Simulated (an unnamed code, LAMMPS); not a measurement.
## Ionic liquid EMIM+ Br- at 450 K (160 atoms): cheaper and dearer calculations compared

One fixed geometry of ionic liquid EMIM+ Br- at 450 K (160 atoms) is solved on a ladder of settings. A setting counts as converged where the r.m.s. difference of forces stays under 1 % of the r.m.s. force.

Program: the unnamed code. Level of theory: Kohn-Sham DFT, PBE+D3(BJ), PAW (set soft_2), plane waves. Results are calculated unless marked as measured.

Report form: the programs' logs are mostly left out.

## (1) Set-up

The cell holds 160 atoms: 48 C, 16 N, 88 H and 8 Br. Its edges and angles: a = 12.179 Å, b = 12.179 Å, c = 12.179 Å, α = 90.0°, β = 90.0°, γ = 90.0°. 8 EMIM+, 8 Br- placed at random, at 1.41 g/cm³; overlaps pushed apart, then 10 ps at 700 K with Joung-Cheatham ions (J. Phys. Chem. B 112, 9020 (2008)); MMFF94 bonds, angles, torsions, charges and radii (Halgren, J. Comput. Chem. 17, 490 (1996)) in harmonic and 12-6 forms; charges of ions scaled by 0.8. Snapshot after 30 ps at 450 K and fixed volume.

Limits known from the start: The network of contacts between molecules at the start is that of the classical potential that made the cell, and needn't be the one that DFT or experiment would give. The density was typed from a rule of thumb and may lie off the real one at this temperature. Only the Γ point is sampled in the main run, in a cell whose shortest periodic width is 12 Å.

## (2) The classical run that made the cell

A classical potential makes the cell, at a small fraction of what the same run would cost in DFT.

This step: classical MD, Joung-Cheatham ions (J. Phys. Chem. B 112, 9020 (2008)); MMFF94 bonds, angles, torsions, charges and radii (Halgren, J. Comput. Chem. 17, 490 (1996)) in harmonic and 12-6 forms; charges of ions scaled by 0.8 (LAMMPS 22 Jul 2025 - Update 4).

in.lmp reads:

```
# ionic liquid EMIM+ Br-
units real
atom_style full
boundary p p p
bond_style harmonic
angle_style harmonic
dihedral_style opls
improper_style harmonic
special_bonds lj 0 0 0.5 coul 0 0 0.75
read_data data.lmp
neigh_modify delay 0 every 1 check yes one 4000
comm_modify cutoff 12.0
timestep 0.5
thermo_style custom step time temp pe press density
thermo_modify norm yes
# push overlapping molecules apart
pair_style soft 2.6
pair_coeff * * 0.0
variable a equal ramp(1,60)
fix ad all adapt 1 pair soft a * * v_a
velocity all create 700 587847 mom yes dist gaussian
fix lim all nve/limit 0.03
fix lan all langevin 700 700 50 587848 zero yes
thermo 1000
run 3000 post no
unfix ad
pair_style lj/cut/coul/long 9.0
pair_modify mix arithmetic tail yes
pair_coeff 1 1 0.0678 3.3680   # C
pair_coeff 2 2 0.0721 3.1460   # N
pair_coeff 3 3 0.0678 3.5860   # C
pair_coeff 4 4 0.0678 3.3270   # C
pair_coeff 5 5 0.0216 2.5400   # H
pair_coeff 6 6 0.0270 4.9017   # Br
# [... 18 lines left out ...]
compute msd all msd com yes
thermo 7500
fix md all nvt temp 450 450 100
run 30000 post no
print "== T450: mean square displacement over the hold $(c_msd[4]:%.2f) A^2"
unfix md
uncompute msd
write_dump all custom T450.dump id type xs ys zs modify sort id
```

Started as:

```
$ lmp -in in.lmp -log none -nocite
```

The input also reads data.lmp (atoms, bonds and types; not printed here).

## (3) Plane-wave single point

This run is the reference for what follows, at a cutoff of 420 eV.

input.yaml reads:

```yaml
crystal:
  lattice:
    - [12.17923, 0.0, 0.0]
    - [0.0, 12.17923, 0.0]
    - [0.0, 0.0, 12.17923]
  atoms:
    - { symbol: C, position: [0.02725, 0.74654, 0.05896] }
    - { symbol: C, position: [0.03143, 0.76449, 0.1809] }
    - { symbol: "N", position: [0.13727, 0.73934, 0.22671] }
    - { symbol: C, position: [0.1567, 0.6946, 0.32582] }
    - { symbol: C, position: [0.26496, 0.70134, 0.33844] }
    - { symbol: "N", position: [0.30697, 0.75656, 0.24389] }
    - { symbol: C, position: [0.42191, 0.76576, 0.22265] }
    - { symbol: C, position: [0.22544, 0.79366, 0.18976] }
    - { symbol: H, position: [0.94508, 0.77259, 0.02638] }
    - { symbol: H, position: [0.03535, 0.66029, 0.05004] }
    - { symbol: H, position: [0.09951, 0.78344, 0.02267] }
    - { symbol: H, position: [0.00974, 0.85686, 0.21037] }
    - { symbol: H, position: [0.97164, 0.71365, 0.22296] }
    - { symbol: H, position: [0.08486, 0.68161, 0.38071] }
    - { symbol: H, position: [0.32862, 0.68222, 0.39767] }
    - { symbol: H, position: [0.44773, 0.84151, 0.1847] }
    - { symbol: H, position: [0.44732, 0.68817, 0.18228] }
    - { symbol: H, position: [0.46762, 0.76544, 0.29995] }
    - { symbol: H, position: [0.22247, 0.84853, 0.11636] }
    - { symbol: C, position: [0.61733, 0.22803, 0.55431] }
    - { symbol: C, position: [0.71594, 0.29628, 0.58637] }
    - { symbol: "N", position: [0.80999, 0.23332, 0.61524] }
    - { symbol: C, position: [0.832, 0.12629, 0.5971] }
    - { symbol: C, position: [0.9287, 0.10428, 0.64739] }
    - { symbol: "N", position: [0.96726, 0.20388, 0.68794] }
    - { symbol: C, position: [0.05209, 0.22125, 0.77035] }
    - { symbol: C, position: [0.90162, 0.28431, 0.65209] }
    - { symbol: H, position: [0.62059, 0.19951, 0.46927] }
    - { symbol: H, position: [0.53929, 0.27613, 0.56245] }
    - { symbol: H, position: [0.6071, 0.16571, 0.61601] }
    - { symbol: H, position: [0.74183, 0.36811, 0.5331] }
    - { symbol: H, position: [0.69195, 0.33362, 0.66503] }
    [... 122 atom lines left out ...]
    - { symbol: Br, position: [0.94216, 0.89409, 0.45498] }
    - { symbol: Br, position: [0.46026, 0.96827, 0.4735] }
    - { symbol: Br, position: [0.9271, 0.50224, 0.44021] }
    - { symbol: Br, position: [0.4953, 0.4753, 0.35454] }
    - { symbol: Br, position: [0.32245, 0.28417, 0.8613] }
    - { symbol: Br, position: [0.86144, 0.47761, 0.85212] }
kpoints:
  mp_grid: { grid: [1, 1, 1] }
hamiltonian:
  xc: pbe
  dispersion: d3bj
scf:
  occupations: { method: gaussian, width: 0.025 }
output:
  forces: true
  stress: true
  populations: true
  dos:
    method: { smearing: { sigma: 0.08 } }
    de: 0.1
    projected: { site_lists: { Br: [Br], C: [C], H: [H], "N": ["N"] } }
  eigenvalues: true
  write_density: true
  write_potential: true
  volumetric_format: npy
```

Started as:

```
$ dft run input.yaml --threads 8 --pin off --max-ram 15872MiB --backend cpu --events-out ev --progress --plain --runs-dir out
```

Elapsed: 9.8 s, on 8 threads of Intel Xeon Platinum 8488C (Sapphire Rapids), shared host; peak memory 2.4 GiB; 68 s of CPU time.

The run gave:

| Quantity | Value |
| --- | --- |
| free energy | -41872.0572 eV |
| free energy per atom | -261.7004 eV/atom |
| SCF cycles | 10 |
| pressure | 2.727 GPa |
| r.m.s. force component | 1.055 eV/Å |
| longest force | 4.439 eV/Å |
| Fermi energy | 1.977 eV |
| gap (highest filled to lowest empty level) | 2.478 eV |
| spilling of the projection | 0.01338 |

The r.m.s. force component of 1.1 eV/Å and the pressure of 2.7 GPa set the scale for the differences below.

## (4) Support functions low

With localised support functions most steps grow linearly with size, though the diagonalisation grows faster unless the density matrix is cut; this run measures error and cost at this size.

This step: Kohn-Sham DFT, PBE+D3(BJ), PAW (set soft_2), localised support functions (low) (unnamed code).

input.yaml, the sections that differ from step 3:

```yaml
scf:
  occupations: { method: gaussian, width: 0.025 }
  eigensolver: { kind: { support_functions: { accuracy: low } } }
  max_iter: 150
output:
  forces: true
  stress: true
  populations: true
  dos:
    method: { smearing: { sigma: 0.15 } }
    de: 0.1
    projected: { site_lists: { Br: [Br], C: [C], H: [H], "N": ["N"] } }
  eigenvalues: true
# crystal, kpoints, hamiltonian: as in step 3
```

Wall time 40 s (8 threads); peak memory 2.6 GiB; 4.9 min of CPU time.

The program notes that the band table was not solved further than the SCF left it and it switched symmetry off.

Keys that differ from the reference: support_functions.accuracy = "low" and scf.max_iter = 150.

Forces differ from the reference by 5.4 meV/Å r.m.s., 0.51 % of their size, within a tolerance of 1 %; the energy by -3.3 meV/atom and the pressure by -0.022 GPa. It took 40 s and 11 cycles; the reference's time can't be set against it, since the two runs asked for unlike analyses.

## (5) Support functions high

The cell is solved in localised support functions.

This step: Kohn-Sham DFT, PBE+D3(BJ), PAW (set soft_2), localised support functions (high) (unnamed code).

Changes to input.yaml since step 4:

```diff
@@ -14,3 +14,3 @@
   occupations: { method: gaussian, width: 0.025 }
-  eigensolver: { kind: { support_functions: { accuracy: low } } }
+  eigensolver: { kind: { support_functions: { accuracy: high } } }
   max_iter: 150
```

It took 100 s on 8 threads; peak memory 5 GiB.

Keys that differ from the reference: support_functions.accuracy = "high" and scf.max_iter = 150.

Forces differ from the reference by 5.0 meV/Å r.m.s., 0.48 % of their size, within a tolerance of 1 %; the energy by -3.3 meV/atom and the pressure by -0.03 GPa. It took 100 s and 17 cycles; the reference's time can't be set against it, since the two runs asked for unlike analyses.

## (6) K-mesh 2×2×2

Large cells are often run on few k-points; this run checks whether the reference had enough.

This step: Kohn-Sham DFT, PBE+D3(BJ), PAW (set soft_2), plane waves (unnamed code).

input.yaml, the sections that differ from step 5:

```yaml
kpoints:
  mp_grid: { grid: [2, 2, 2] }
scf:
  occupations: { method: gaussian, width: 0.025 }
output:
  forces: true
  stress: true
  populations: intrinsic
  dos:
    method: { smearing: { sigma: 0.1 } }
    de: 0.1
    projected: { site_lists: { Br: [Br], C: [C], H: [H], "N": ["N"] } }
  eigenvalues: true
# crystal, hamiltonian: as in step 5
```

Elapsed: 86 s, on 8 threads; peak memory 12 GiB.

The program notes that it cut back its work space to fit the memory limit.

Forces differ from the reference by 2.1 meV/Å r.m.s., 0.20 % of their size, well within a tolerance of 1 %; the energy by +0.068 meV/atom and the gap by -0.0088 eV. It took 86 s and 10 cycles; the reference's time can't be set against it, since the two runs asked for unlike analyses.

## (7) Own harder PAW set (870 eV)

Another set of potentials is tried, to see how much of the result hangs on them. The valence count goes from 416 to 496 electrons, so the frozen core changes too. Besides, the cutoff goes from 420 to 870 eV.

This step: Kohn-Sham DFT, PBE+D3(BJ), PAW (dft set), plane waves (unnamed code).

Changes to input.yaml since step 6:

```diff
@@ -8,3 +8,3 @@
 kpoints:
-  mp_grid: { grid: [2, 2, 2] }
+  mp_grid: { grid: [1, 1, 1] }
 hamiltonian:
@@ -12,2 +12,3 @@
   dispersion: d3bj
+  pseudopotentials: { kind: paw, source: dft }
 scf:
```

Elapsed: 30 s, on 8 threads; peak memory 6.3 GiB.

Keys that differ from the reference: hamiltonian.pseudopotentials.kind = "paw" and hamiltonian.pseudopotentials.source = "dft".

Forces differ from the reference by 9.3 meV/Å r.m.s., 0.88 % of their size. It took 30 s and 12 cycles; the reference's time can't be set against it, since the two runs asked for unlike analyses.

## (8) Charge -1 (spin polarised)

One electron is added with the atoms held, which probes the frontier levels; spin is allowed. Besides, the occupations change to fermi-dirac smearing of 0.025 eV.

This step: Kohn-Sham DFT, PBE+D3(BJ), PAW (set soft_2), plane waves (unnamed code).

input.yaml, the sections that differ from step 7:

```yaml
total_charge: -1
hamiltonian:
  xc: pbe
  dispersion: d3bj
scf:
  occupations: { method: fermi_dirac, width: 0.025 }
  lower_state_search: "off"
output:
  forces: true
  stress: true
  populations: true
  dos:
    method: { smearing: { sigma: 0.15 } }
    de: 0.1
    projected: { site_lists: { Br: [Br], C: [C], H: [H], "N": ["N"] } }
  eigenvalues: true
  write_density: true
  write_potential: true
  volumetric_format: npy
magnetization:
  spin_polarized: true
# crystal, kpoints: as in step 7
```

The job ended after 32 s (8 threads; peak memory 3.9 GiB).

The program notes that spin was on with no starting moments.

Keys that differ from the reference: magnetization.spin_polarized = true, scf.lower_state_search = "off", scf.occupations.method = "fermi_dirac" and total_charge = -1.

Forces differ from the reference by 122 meV/Å r.m.s., 12 % of their size. It took 3.2 times the reference's time (shared host, so rough). The charged cell sits on a uniform background, and 4 levels, counted over both spins, are partly filled, with a moment of 0.97 μB; smearing, self-interaction or a start without moments can each leave the charge so.

Read from the output:

```yaml
free_energy: -41868.7259 eV
free_energy_per_atom: -261.6795 eV/atom
scf_cycles: 34
pressure: 2.856 GPa
r_m_s_force_component: 1.059 eV/Å
longest_force: 4.628 eV/Å
fermi_energy: 3.435 eV
levels_partly_filled_by_over_2_per_cent: 4
total_moment: 0.9729 μB
absolute_moment: 1.071 μB
spilling_of_the_projection: 0.01336
```

Length of the force by element:

| element | coordination | atoms | mean length of the force (eV/Å) | spread | least | most |
| --- | --- | --- | --- | --- | --- | --- |
| Br | all | 8 | 0.156 | 0.0415 | 0.0814 | 0.219 |
| C | all | 48 | 2.09 | 0.808 | 0.503 | 4.42 |
| H | all | 88 | 1.19 | 0.684 | 0.196 | 3.33 |
| N | all | 16 | 2.65 | 1.04 | 1.03 | 4.63 |

Löwdin charges by element (they lack the spilled electrons, 0.035 e an atom on average):

| element | coordination | atoms | mean charge (e) | spread | least | most |
| --- | --- | --- | --- | --- | --- | --- |
| Br | all | 8 | -0.792 | 0.0161 | -0.817 | -0.766 |
| C | all | 48 | -0.179 | 0.172 | -0.496 | 0.0914 |
| H | all | 88 | 0.213 | 0.0208 | 0.165 | 0.262 |
| N | all | 16 | 0.0456 | 0.0141 | 0.0259 | 0.073 |

Density of states as counts of states in windows of 1 eV (from the Fermi level), total and the larger projections:

| from (eV) | to (eV) | total up | total down | C p | H s | Br p | N p |
| --- | --- | --- | --- | --- | --- | --- | --- |
| -10 | -9 | 26.4 | 26.7 | 29.5 | 12.6 | 0.1 | 8.7 |
| -9 | -8 | 17.1 | 17.1 | 20.8 | 8.3 | 0.0 | 4.3 |
| -8 | -7 | 16.5 | 16.6 | 19.9 | 10.5 | 0.1 | 2.0 |
| -7 | -6 | 7.2 | 7.2 | 8.0 | 5.4 | 0.0 | 0.8 |
| -6 | -5 | 10.1 | 9.6 | 8.6 | 2.1 | 0.2 | 8.6 |
| -5 | -4 | 5.7 | 6.3 | 10.4 | 0.3 | 0.3 | 0.9 |
| -4 | -3 | 18.6 | 18.6 | 0.7 | 0.3 | 35.4 | 0.2 |
| -3 | -2 | 5.4 | 5.4 | 0.2 | 0.1 | 10.4 | 0.0 |
| -2 | -1 | 0.0 | 0.0 | 0.0 | 0.0 | 0.0 | 0.0 |
| -1 | 0 | 2.5 | 0.6 | 1.7 | 0.2 | 0.0 | 1.0 |
| 0 | 1 | 10.9 | 12.5 | 14.1 | 1.6 | 0.2 | 5.3 |
| 1 | 2 | 8.8 | 8.9 | 6.2 | 4.4 | 0.1 | 1.0 |
| 2 | 3 | 18.4 | 18.4 | 6.5 | 11.0 | 0.3 | 0.9 |
| 3 | 4 | 20.9 | 20.9 | 8.5 | 10.4 | 0.3 | 1.2 |
| 4 | 5 | 25.9 | 25.8 | 9.8 | 11.6 | 0.2 | 1.7 |

Between -26 and -10 eV lie 201 more states.

The levels nearest the highest filled one (over half full), pooled over k-points and spins:

| level less the highest filled one (eV) | occupation |
| --- | --- |
| -2.86 | 1 |
| -2.85 | 1 |
| -2.85 | 1 |
| -2.83 | 1 |
| -2.83 | 1 |
| 0 | 0.607 |
| 0.0393 | 0.243 |
| 0.0692 | 0.088 |
| 0.0918 | 0.038 |
| 0.126 | 0.01 |
| 0.128 | 0.009 |
| 0.153 | 0.003 |

Spin density in the bc plane at fractional x = 0.307, with atoms of N and C and H and Br within 0.2 Å of it.

Values in units of 1e-2 e/Å³, 13 rows by 16 columns, each cell a mean:
```
0.0 0.0 0.0 0.0 0.0 0.0 0.0 0.0 0.0 0.0 0.0 0.0 0.0 0.0 0.0 0.0
0.0 0.0 0.0 0.0 0.0 0.0 0.0 0.0 0.0 0.0 0.0 0.0 0.0 0.0 0.0 0.0
0.0 0.0 0.0 0.0 0.0 0.0 0.0 0.0 0.0 0.0 0.0 0.0 0.0 0.0 0.1 0.1
0.0 0.0 0.0 0.0 0.0 0.0 0.0 0.0 0.0 0.0 0.0 0.0 0.0 0.0 0.0 0.0
0.0 0.0 0.0 0.0 0.0 0.0 0.0 0.0 0.0 0.0 0.0 0.0 0.1 0.2 0.0 0.0
0.0 0.0 0.0 0.0 0.0 0.0 0.0 0.0 0.0 0.0 0.0 0.0 0.1 0.1 0.0 0.0
0.0 0.0 0.0 0.1 0.0 0.0 0.0 0.0 0.0 0.0 0.0 0.0 0.0 0.0 0.0 0.0
0.0 0.0 0.1 0.1 0.0 0.0 0.0 0.0 0.0 0.0 0.0 0.0 0.0 0.0 0.0 0.0
0.0 0.0 0.1 0.3 0.1 0.0 0.0 0.0 0.0 0.0 0.1 0.0 0.2 0.0 0.0 0.0
0.0 0.3 0.1 0.1 0.1 0.0 0.0 0.0 0.0 0.0 0.0 1.7 3.2 0.4 0.0 0.0
0.0 0.0 0.1 0.0 0.0 0.0 0.0 0.0 0.0 0.0 0.1 0.8 0.3 0.0 0.1 0.0
0.0 0.0 0.0 0.0 0.0 0.0 0.0 0.0 0.0 0.0 0.0 0.1 0.2 0.0 0.0 0.0
0.0 0.0 0.0 0.0 0.0 0.0 0.0 0.0 0.0 0.0 0.0 0.0 0.1 0.0 0.0 0.0
```
Columns run along b (12.2 Å), rows up along c (12.2 Å). Atoms in or near the plane, at fractional coordinates: N at (0.76, 0.24), N at (0.13, 0.26), C at (0.01, 0.73), C at (0.49, 0.07), H at (0.55, 0.14), Br at (0.28, 0.86).

Electrostatic potential energy in the bc plane at fractional x = 0.307, with atoms of N and C and H and Br within 0.2 Å of it. With pseudopotentials it is smooth inside the atoms' cores, unlike the true potential.

Ten even steps from '0' (-44 eV) to '9' (7 eV), each cell a mean:
```
9999999999999999999999999999999999
9999999975579999999999999999999999
9999999710017999999999999999999999
9878999600017999999999999999999999
7547999863369999999999999999999998
1268999999999999999999999999999973
0069999999999999999999999999999871
5689999999999999999999999999999987
9889999999999999999999999999999999
9999998888999989999999999999999999
9999998623788899999999999999999999
9999997300588899999999999999999999
9999987544788899999999999999999999
9999972158999889999999878999999999
9999862268999999999999736899999999
9998730379999999999999733689999999
9986223589999889999999864568999999
9971005899998889999999983004899999
9874237999999999999999984004899999
8731489999999999987899998767899999
7421489999999998761389999999999999
8677889999999985114799999999999999
9999999999999984004899999999999999
9999999999999998668999999999999999
```
Columns run along b (12.2 Å; values clipped at the 3rd and 97th percentile), rows up along c (12.2 Å). Atoms in or near the plane, at fractional coordinates: N at (0.76, 0.24), N at (0.13, 0.26), C at (0.01, 0.73), C at (0.49, 0.07), H at (0.55, 0.14), Br at (0.28, 0.86).

(Part 1 of 2 ends here.)

[Logs are printed without paths, hosts, clocks, repeated set-up lines and the standing remarks that a program may print on its own settings, such as how far it seeks lower states.]

[Hosts, paths, dates, database ids (printed as entryN), source tags and the programs' standing remarks are cut or masked in the printed files.]

[The MMFF94 radii named for the starting cell were scaled by 0.96; in molecules described by MMFF94, hydrogen bound to N, O or S took a small fixed 12-6 site in their place.]
